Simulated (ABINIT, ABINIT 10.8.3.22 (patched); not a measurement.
# GaP (F-43m): one start, several treatments of the self-energy

How much does the gap of GaP (F-43m) depend on the approximation to the self-energy?

Program: ABINIT 10.8.3.22 (patched build). Level of theory: LDA and many-body steps on it, plane waves. Results are calculated unless marked as measured.

**What was measured.**

- Gap 2.25 ± 0.04 eV: optical gap from Tauc plot (fundamental, indirect); spectroscopic ellipsometry, Tauc-Lorentz fit and Tauc plot; 300 K; film (GaP layer on Si reference sample) on Si (“Assessment of GaPSb/Si tandem material association properties for photoelectrochemical cells”, 2020, arxiv:2002.02774).

## Step 1: Set-up

Symmetry: F-43m, No. 216, cubic system. The conventional cell has a = 5.450 Å, b = 5.450 Å, c = 5.450 Å, α = 90.00°, β = 90.00°, γ = 90.00°. Nearest to Ga lie 4 P at 2.36 Å. P has 4 Ga at 2.36 Å nearest. Farther neighbours are not listed.

Coordinates:

```cif
data_structure
_symmetry_space_group_name_H-M 'P 1'
_symmetry_Int_Tables_number 1
_cell_length_a 3.8541
_cell_length_b 3.8541
_cell_length_c 3.8541
_cell_angle_alpha 60.000
_cell_angle_beta 60.000
_cell_angle_gamma 60.000
_cell_volume 40.48
loop_
_atom_site_label
_atom_site_type_symbol
_atom_site_fract_x
_atom_site_fract_y
_atom_site_fract_z
_atom_site_occupancy
Ga1 Ga 0.00000 0.00000 0.00000 1
P2 P 0.25000 0.25000 0.25000 1
```

The cell and positions come from the Crystallography Open Database and are kept as given unless a step says otherwise.

## Step 2: Empty states on the mesh, 4×4×4 mesh, 55 bands

This step: ABINIT 10.8.3.22 (patched build); DFT, LDA, plane waves, norm-conserving pseudopotentials.

The sums over transitions need many empty states on a uniform mesh; this step solves for them.

Contents of run.abi:

```
acell 3*1.0 Angstrom
rprim 
  0.000000000000 2.725250000000 2.725250000000
  2.725250000000 0.000000000000 2.725250000000
  2.725250000000 2.725250000000 0.000000000000
ntypat 2
znucl 31 15
natom 2
typat 1 2
xred 
  0.000000000000 0.000000000000 0.000000000000
  0.250000000000 0.250000000000 0.250000000000
pp_dirpath "pseudos"
pseudos "Ga.upf, P.upf"
ecut 36
ngkpt 4 4 4
nshiftk 1
shiftk 0 0 0
kptopt 1
chksymbreak 0
iscf -2
irdden 1
istwfk *1
nband 55
nbdbuf 4
tolwfr 1e-09
nstep 60
prtvol 0
indata_prefix "in"
outdata_prefix "out"
tmpdata_prefix "tmp"
```

Run with:

```console
$ abinit run.abi > log
```

Numbers of over 12 decimals in the logs are rounded to 6 here.

The program printed:

```text
.Version 10.8.3.22 of ABINIT. v10.8.2 released Aug 2026.

 Symmetries : space group F-4 3 m (#216); Bravais cF (face-center cubic)
[... echo of the input left out ...]
== DATASET  1 ==================================================================
-   mpi_nproc: 1, omp_nthreads: -1 (-1 if OMP is not activated)

--- !DatasetInfo
iteration_state: {dtset: 1, }
dimensions: {natom: 2, nkpt: 8, mband: 55, nsppol: 1, nspinor: 1, nspden: 1, mpw: 2832, }
cutoff_energies: {ecut:  36.0, pawecutdg:  -1.0, }
[...]
1.58014    1.58014    1.60994    1.60994    1.60994    1.71684    1.71684    1.71684
   1.77952    1.80304    1.80304    1.80304    1.82261    1.82261    1.82261    1.83911
   1.83911    1.83911    1.87360    1.87360    1.87360    1.87740    1.87740
 prteigrs : prtvol=0 or 1, do not print more k-points.

== END DATASET(S) ==============================================================
================================================================================

 -outvars: echo values of variables after computation  --------
            nband          55
             nkpt           8
          spgroup         216
 [... the other variables as echoed above ...]

 Calculation completed.
```

Wall time 29 s (1 MPI rank of Arm Neoverse V1, shared host); peak memory 0.07 GiB.

Numbers from this step:

```yaml
gap: 1.498 eV
k_of_the_valence_top: 0, 0, 0
k_of_the_conduction_bottom: 0.5, 0, 0
least_direct_gap: 1.601 eV
k_points_computed: 8
lowest_point_of_the_top_converged_band_above_the_valence_top: 46.77 eV
```

On this mesh the gap is 1.498 eV.

The density comes from a self-consistent run that is not shown.

## Step 3: Screening, 4×4×4 mesh, 51 bands, screening to 122.5 eV

The RPA dielectric matrix is built and inverted for each q.

This step: RPA screening on LDA, plane waves, norm-conserving pseudopotentials.

run.abi: that of step 2 with these lines changed.

```diff
@@ -20,10 +20,11 @@
 chksymbreak 0
-iscf -2
-irdden 1
 istwfk *1
-nband 55
-nbdbuf 4
-tolwfr 1e-09
-nstep 60
-prtvol 0
+occopt 1
+irdwfk 1
+optdriver 3
+nband 51
+ecuteps 4.5
+inclvkb 2
+awtr 1
+symchi 1
 indata_prefix "in"
```

Run with:

```console
$ abinit run.abi > log
```

The program printed:

```text
.Version 10.8.3.22 of ABINIT. v10.8.2 released Aug 2026.

 Symmetries : space group F-4 3 m (#216); Bravais cF (face-center cubic)
[... echo of the input left out ...]
== DATASET  1 ==================================================================
-   mpi_nproc: 1, omp_nthreads: -1 (-1 if OMP is not activated)

--- !DatasetInfo
iteration_state: {dtset: 1, }
dimensions: {natom: 2, nkpt: 8, mband: 51, nsppol: 1, nspinor: 1, nspden: 1, mpw: 2832, }
cutoff_energies: {ecut:  36.0, pawecutdg:  -1.0, }
electrons: {nelect:   1.80000000E+01, charge:   0.00000000E+00, occopt:   1.00000000E+00, tsmear:   1.00000000E-02, }

 SCREENING: Calculation of the susceptibility and dielectric matrices

 Based on a program developped by R.W. Godby, V. Olevano, G. Onida, and L. Reining.
 Incorporated in ABINIT by V. Olevano, G.-M. Rignanese, and M. Torrent.
.Using double precision arithmetic ; gwpc =  8

[... cell and pseudopotentials left out ...]
--------------------------------------------------------------------------------

 ==== K-mesh for the wavefunctions ====
 Number of points in the irreducible wedge :     8
[... list of points left out ...]
 Together with 24 symmetry operations and time-reversal symmetry
 yields    64 points in the full Brillouin Zone.

 ==== Q-mesh for the screening function ====
 Number of points in the irreducible wedge :     8
[... list of points left out ...]
 Together with 24 symmetry operations and time-reversal symmetry
 yields    64 points in the full Brillouin Zone.

 setmesh: FFT mesh size selected  =    27x   27x   27
          total number of points  =        19683

 vcoul_init : cutoff-mode = AUXILIARY_FUNCTION
 q-points for optical limit:   1
     1)      0.000010    0.000020    0.000030

- screening: taking advantage of time-reversal symmetry
- Maximum band index for partially occupied states nbvw = 9
- Remaining bands to be divided among processors   nbcw = 42
- Number of bands treated by each node ~42

 Number of electrons calculated from density =   18.0000; Expected =   18.0000
 average of density, n =  0.065891
 r_s =    1.5359
 omega_plasma =   24.7610 [eV]

 calculating chi0 at frequencies [eV] :
  1    0.000000E+00    0.000000E+00
  2    0.000000E+00    2.476105E+01

--------------------------------------------------------------------------------
  q-point number  1        q = ( 0.000000, 0.000000, 0.000000) [r.l.u.]
--------------------------------------------------------------------------------
[... chi0 elements left out ...]
 For q-point:  0.000010 0.000020 0.000030
  dielectric constant =  20.8974
  dielectric constant without local fields =  22.6453

  Average fulfillment of the sum rule on Im[epsilon] for q-point    1 :     45.29  [%]
[... wings left out ...]
  q-point number  2        q = ( 0.250000, 0.000000, 0.000000) [r.l.u.]
--------------------------------------------------------------------------------
[... chi0 elements left out ...]
  Average fulfillment of the sum rule on Im[epsilon] for q-point    2 :     57.48  [%]

 [... 6 further q-points ...]
```

The job ended after 25 s (1 MPI rank; peak memory 0.21 GiB).

Numbers from this step:

| Property | Result |
| --- | --- |
| ε∞ with local fields, on this mesh, along the program's q direction | 20.90 |
| the same without local fields | 22.65 |
| plasma frequency | 24.76 eV |
| plane waves in the screening matrix | 137 |

Local fields lower ε∞ by 8 %. On a Γ-centred mesh this coarse the value itself is usually too large, while a short band sum pulls it down.

## Step 4: G0W0, Godby-Needs plasmon pole

The self-energy is evaluated for the states that the input lists, and the levels follow from it, in one-shot runs by the linearised quasiparticle equation.

This step: G0W0 on LDA, plane waves, norm-conserving pseudopotentials.

run.abi: that of step 3 with these lines changed.

```diff
@@ -23,8 +23,17 @@
 irdwfk 1
-optdriver 3
+optdriver 4
 nband 51
+gwcalctyp 0
+ecutsigx 36
+symsigma 1
+nkptgw 2
+kptgw 
+  0.0000000000 0.0000000000 0.0000000000
+  0.5000000000 0.0000000000 0.0000000000
+bdgw 
+  7 13
+  8 12
 ecuteps 4.5
-inclvkb 2
-awtr 1
-symchi 1
+irdscr 1
+ppmodel 1
 indata_prefix "in"
```

Run with:

```console
$ abinit run.abi > log
```

The program printed:

```text
.Version 10.8.3.22 of ABINIT. v10.8.2 released Aug 2026.

 Symmetries : space group F-4 3 m (#216); Bravais cF (face-center cubic)
[... echo of the input left out ...]
== DATASET  1 ==================================================================
-   mpi_nproc: 1, omp_nthreads: -1 (-1 if OMP is not activated)

--- !DatasetInfo
iteration_state: {dtset: 1, }
dimensions: {natom: 2, nkpt: 8, mband: 51, nsppol: 1, nspinor: 1, nspden: 1, mpw: 2832, }
cutoff_energies: {ecut:  36.0, pawecutdg:  -1.0, }
electrons: {nelect:   1.80000000E+01, charge:   0.00000000E+00, occopt:   1.00000000E+00, tsmear:   1.00000000E-02, }

 SIGMA: Calculation of the GW corrections

 Based on a program developped by R.W. Godby, V. Olevano, G. Onida, and L. Reining.
 Incorporated in ABINIT by V. Olevano, G.-M. Rignanese, and M. Torrent.
.Using double precision arithmetic ; gwpc =  8

[... cell and pseudopotentials left out ...]
--------------------------------------------------------------------------------

 ==== K-mesh for the wavefunctions ====
 Number of points in the irreducible wedge :     8
[... list of points left out ...]
 Together with 24 symmetry operations and time-reversal symmetry
 yields    64 points in the full Brillouin Zone.

 ==== Q-mesh for screening function ====
 Number of points in the irreducible wedge :     8
[... list of points left out ...]
 Together with 24 symmetry operations and time-reversal symmetry
 yields    64 points in the full Brillouin Zone.

 vcoul_init : cutoff-mode = AUXILIARY_FUNCTION
 q-points for optical limit:   1
     1)      0.000010    0.000020    0.000030
 setmesh: FFT mesh size selected  =    40x   40x   40
          total number of points  =        64000

 Number of electrons calculated from density =   18.0000; Expected =   18.0000
 average of density, n =  0.065891
 r_s =    1.5359
 omega_plasma =   24.7610 [eV]

 === KS Band Gaps ===
  >>>> For spin  1
   Minimum direct gap =   1.6009 [eV], located at k-point      :   0.0000  0.0000  0.0000
   Fundamental gap    =   1.4979 [eV], Top of valence bands at :   0.0000  0.0000  0.0000
                                       Bottom of conduction at :   0.5000  0.0000  0.0000
 SIGMA fundamental parameters:
 PLASMON POLE MODEL  1
 number of plane-waves for SigmaX                 2741
 number of plane-waves for SigmaC and W            137
 number of plane-waves for wavefunctions          2741
 number of bands                                    51
 number of independent spin polarizations            1
 number of spinorial components                      1
 number of k-points in IBZ                           8
 number of q-points in IBZ                           8
 number of symmetry operations                      24
 number of k-points in BZ                           64
 number of q-points in BZ                           64
 number of frequencies for dSigma/dE                 9
 frequency step for dSigma/dE [eV]                0.25
 number of omega for Sigma on real axis              0
 max omega for Sigma on real axis  [eV]           0.00
 zcut for avoiding poles [eV]                     0.10

 EPSILON^-1 parameters (SCR file):
 dimension of the eps^-1 matrix on file            137
 dimension of the eps^-1 matrix used               137
 number of plane-waves for wavefunctions          2741
 number of bands                                    51
 number of q-points in IBZ                           8
 number of frequencies                               2
 number of real frequencies                          1
 number of imag frequencies                          1

 matrix elements of self-energy operator (all in [eV])

 Perturbative Calculation

--- !SelfEnergy_ee
iteration_state: {dtset: 1, }
kpoint     : [   0.000,    0.000,    0.000, ]
spin       : 1
KS_gap     :    1.601
QP_gap     :    2.334
Delta_QP_KS:    0.733
data: !SigmaeeData |
     Band     E0 <VxcDFT>   SigX SigC(E0)      Z dSigC/dE  Sig(E)    E-E0       E
        7   4.218 -12.789 -14.604   1.510   0.781  -0.280 -13.027  -0.238   3.979
        8   4.218 -12.789 -14.604   1.510   0.781  -0.280 -13.027  -0.238   3.979
        9   4.218 -12.789 -14.604   1.510   0.781  -0.280 -13.027  -0.238   3.979
       10   5.818 -12.622  -8.023  -3.970   0.786  -0.272 -12.127   0.495   6.313
       11   8.009 -11.176  -6.827  -3.878   0.794  -0.260 -10.802   0.374   8.382
       12   8.009 -11.176  -6.827  -3.878   0.794  -0.260 -10.802   0.374   8.382
[...]
--- !SelfEnergy_ee
iteration_state: {dtset: 1, }
kpoint     : [   0.500,    0.000,    0.000, ]
spin       : 1
KS_gap     :    2.627
QP_gap     :    3.512
Delta_QP_KS:    0.885
data: !SigmaeeData |
     Band     E0 <VxcDFT>   SigX SigC(E0)      Z dSigC/dE  Sig(E)    E-E0       E
[...]
10   5.715 -11.766  -7.409  -3.729   0.794  -0.260 -11.268   0.498   6.214
       11   8.848 -10.793  -5.927  -4.207   0.803  -0.246 -10.264   0.529   9.378
       12   8.848 -10.793  -5.927  -4.207   0.803  -0.246 -10.264   0.529   9.378

== END DATASET(S) ==============================================================
================================================================================

 -outvars: echo values of variables after computation  --------
           etotal      0.0000000000E+00
            nband          51
             nkpt           8
          spgroup         216
 [... the other variables as echoed above ...]

 Calculation completed.
```

The job ended after 9.6 s (1 MPI rank; peak memory 0.21 GiB).

This step gave:

| Property | Result |
| --- | --- |
| G0W0 gap on the points computed | 2.235 eV |
| starting gap on the mesh | 1.498 eV |
| k of the valence top | 0, 0, 0 |
| k of the conduction bottom | 0.5, 0, 0 |
| Z at the valence top | 0.781 |
| Z at the conduction bottom | 0.794 |
| least direct G0W0 gap on the computed points | 2.334 eV |

The gap on the mesh goes from 1.50 eV to 2.24 eV, a correction of +0.74 eV.

## Step 5: G0W0, Hybertsen-Louie plasmon pole

run.abi: that of step 4 with these lines changed.

```diff
@@ -37,3 +37,3 @@
 irdscr 1
-ppmodel 1
+ppmodel 2
 indata_prefix "in"
```

Run with:

```console
$ abinit run.abi > log
```

The program printed:

```text
.Version 10.8.3.22 of ABINIT. v10.8.2 released Aug 2026.

 Symmetries : space group F-4 3 m (#216); Bravais cF (face-center cubic)
[... echo of the input left out ...]
== DATASET  1 ==================================================================
-   mpi_nproc: 1, omp_nthreads: -1 (-1 if OMP is not activated)

--- !DatasetInfo
iteration_state: {dtset: 1, }
dimensions: {natom: 2, nkpt: 8, mband: 51, nsppol: 1, nspinor: 1, nspden: 1, mpw: 2832, }
cutoff_energies: {ecut:  36.0, pawecutdg:  -1.0, }
electrons: {nelect:   1.80000000E+01, charge:   0.00000000E+00, occopt:   1.00000000E+00, tsmear:   1.00000000E-02, }

 SIGMA: Calculation of the GW corrections

 Based on a program developped by R.W. Godby, V. Olevano, G. Onida, and L. Reining.
 Incorporated in ABINIT by V. Olevano, G.-M. Rignanese, and M. Torrent.
.Using double precision arithmetic ; gwpc =  8

[... cell and pseudopotentials left out ...]
--------------------------------------------------------------------------------

 ==== K-mesh for the wavefunctions ====
 Number of points in the irreducible wedge :     8
[... list of points left out ...]
 Together with 24 symmetry operations and time-reversal symmetry
 yields    64 points in the full Brillouin Zone.

 ==== Q-mesh for screening function ====
 Number of points in the irreducible wedge :     8
[... list of points left out ...]
 Together with 24 symmetry operations and time-reversal symmetry
 yields    64 points in the full Brillouin Zone.

 vcoul_init : cutoff-mode = AUXILIARY_FUNCTION
 q-points for optical limit:   1
     1)      0.000010    0.000020    0.000030
 setmesh: FFT mesh size selected  =    40x   40x   40
          total number of points  =        64000

 Number of electrons calculated from density =   18.0000; Expected =   18.0000
[...]
number of omega for Sigma on real axis              0
 max omega for Sigma on real axis  [eV]           0.00
 zcut for avoiding poles [eV]                     0.10

 EPSILON^-1 parameters (SCR file):
 dimension of the eps^-1 matrix on file            137
 dimension of the eps^-1 matrix used               137
 number of plane-waves for wavefunctions          2741
 number of bands                                    51
 number of q-points in IBZ                           8
 number of frequencies                               2
 number of real frequencies                          1
 number of imag frequencies                          1

 matrix elements of self-energy operator (all in [eV])

 Perturbative Calculation

--- !SelfEnergy_ee
iteration_state: {dtset: 1, }
kpoint     : [   0.000,    0.000,    0.000, ]
spin       : 1
KS_gap     :    1.601
QP_gap     :    2.353
Delta_QP_KS:    0.752
data: !SigmaeeData |
     Band     E0 <VxcDFT>   SigX SigC(E0)      Z dSigC/dE  Sig(E)    E-E0       E
        7   4.218 -12.789 -14.604   1.148   0.835  -0.198 -13.345  -0.556   3.661
        8   4.218 -12.789 -14.604   1.148   0.835  -0.198 -13.345  -0.556   3.661
        9   4.218 -12.789 -14.604   1.148   0.835  -0.198 -13.345  -0.556   3.661
[...]
--- !SelfEnergy_ee
iteration_state: {dtset: 1, }
kpoint     : [   0.500,    0.000,    0.000, ]
spin       : 1
KS_gap     :    2.627
QP_gap     :    3.585
Delta_QP_KS:    0.958
data: !SigmaeeData |
     Band     E0 <VxcDFT>   SigX SigC(E0)      Z dSigC/dE  Sig(E)    E-E0       E
[...]
11   8.848 -10.793  -5.927  -4.419   0.842  -0.188 -10.417   0.377   9.225
       12   8.848 -10.793  -5.927  -4.419   0.842  -0.188 -10.417   0.377   9.225

== END DATASET(S) ==============================================================
================================================================================

 -outvars: echo values of variables after computation  --------
           etotal      0.0000000000E+00
            nband          51
             nkpt           8
          spgroup         216
 [... the other variables as echoed above ...]

 Calculation completed.
```

Run time: 12 s. Hardware: 1 MPI rank; peak memory 0.21 GiB.

Numbers from this step:

* G0W0 gap on the points computed: 2.273 eV
* starting gap on the mesh: 1.498 eV
* k of the valence top: 0, 0, 0
* k of the conduction bottom: 0.5, 0, 0
* Z at the valence top: 0.835
* Z at the conduction bottom: 0.841
* least direct G0W0 gap on the computed points: 2.353 eV

Against G0W0 in ABINIT (4×4×4 mesh, 51 bands, screening to 122.5 eV, Godby-Needs plasmon pole), the gap moves by +0.038 eV.

## Step 6: G0W0, von der Linden-Horsch plasmon pole

run.abi: that of step 5 with these lines changed.

```diff
@@ -37,3 +37,3 @@
 irdscr 1
-ppmodel 2
+ppmodel 3
 indata_prefix "in"
```

Run with:

```console
$ abinit run.abi > log
```

The program printed:

```text
.Version 10.8.3.22 of ABINIT. v10.8.2 released Aug 2026.

 Symmetries : space group F-4 3 m (#216); Bravais cF (face-center cubic)
[... echo of the input left out ...]
== DATASET  1 ==================================================================
-   mpi_nproc: 1, omp_nthreads: -1 (-1 if OMP is not activated)

--- !DatasetInfo
iteration_state: {dtset: 1, }
dimensions: {natom: 2, nkpt: 8, mband: 51, nsppol: 1, nspinor: 1, nspden: 1, mpw: 2832, }
cutoff_energies: {ecut:  36.0, pawecutdg:  -1.0, }
[...]
Band     E0 <VxcDFT>   SigX SigC(E0)      Z dSigC/dE  Sig(E)    E-E0       E
[...]
11   8.848 -10.793  -5.927  -4.497   0.846  -0.182 -10.481   0.313   9.161
       12   8.848 -10.793  -5.927  -4.497   0.846  -0.182 -10.481   0.313   9.161

== END DATASET(S) ==============================================================
================================================================================

 -outvars: echo values of variables after computation  --------
           etotal      0.0000000000E+00
            nband          51
             nkpt           8
          spgroup         216
 [... the other variables as echoed above ...]

 Calculation completed.
```

Run time: 5.8 s. Hardware: 1 MPI rank; peak memory 0.21 GiB.

This step gave:

- G0W0 gap on the points computed: 2.246 eV
- starting gap on the mesh: 1.498 eV
- k of the valence top: 0, 0, 0
- k of the conduction bottom: 0.5, 0, 0
- least direct G0W0 gap on the computed points: 2.349 eV

Against G0W0 in ABINIT (4×4×4 mesh, 51 bands, screening to 122.5 eV, Godby-Needs plasmon pole), the gap moves by +0.011 eV.

[end of part 1 of 3]

[Paths, hosts, dates, memory and timing lines, banners, echoed tables and standing remarks are left out of the program output.]

[Logs are printed without paths, hosts, clocks, repeated set-up lines and the standing remarks that a program may print on its own settings, such as how far it seeks lower states.]

[Runs of the session that timed out or met a known fault of the program may be left out.]

[Hosts, paths, dates, database ids (printed as entryN), source tags and the programs' standing remarks are cut or masked in the printed files.]

[G0W0 gaps are taken among the corrected bands and points alone; a level outside them can change the order at an edge.]

[Where the unnamed code stands beside ABINIT at settings called matched, ABINIT's density can come from a denser mesh and the files from another edition; pairs whose starting gaps differed by over 0.03 eV were left out, so agreement reads better than it is.]
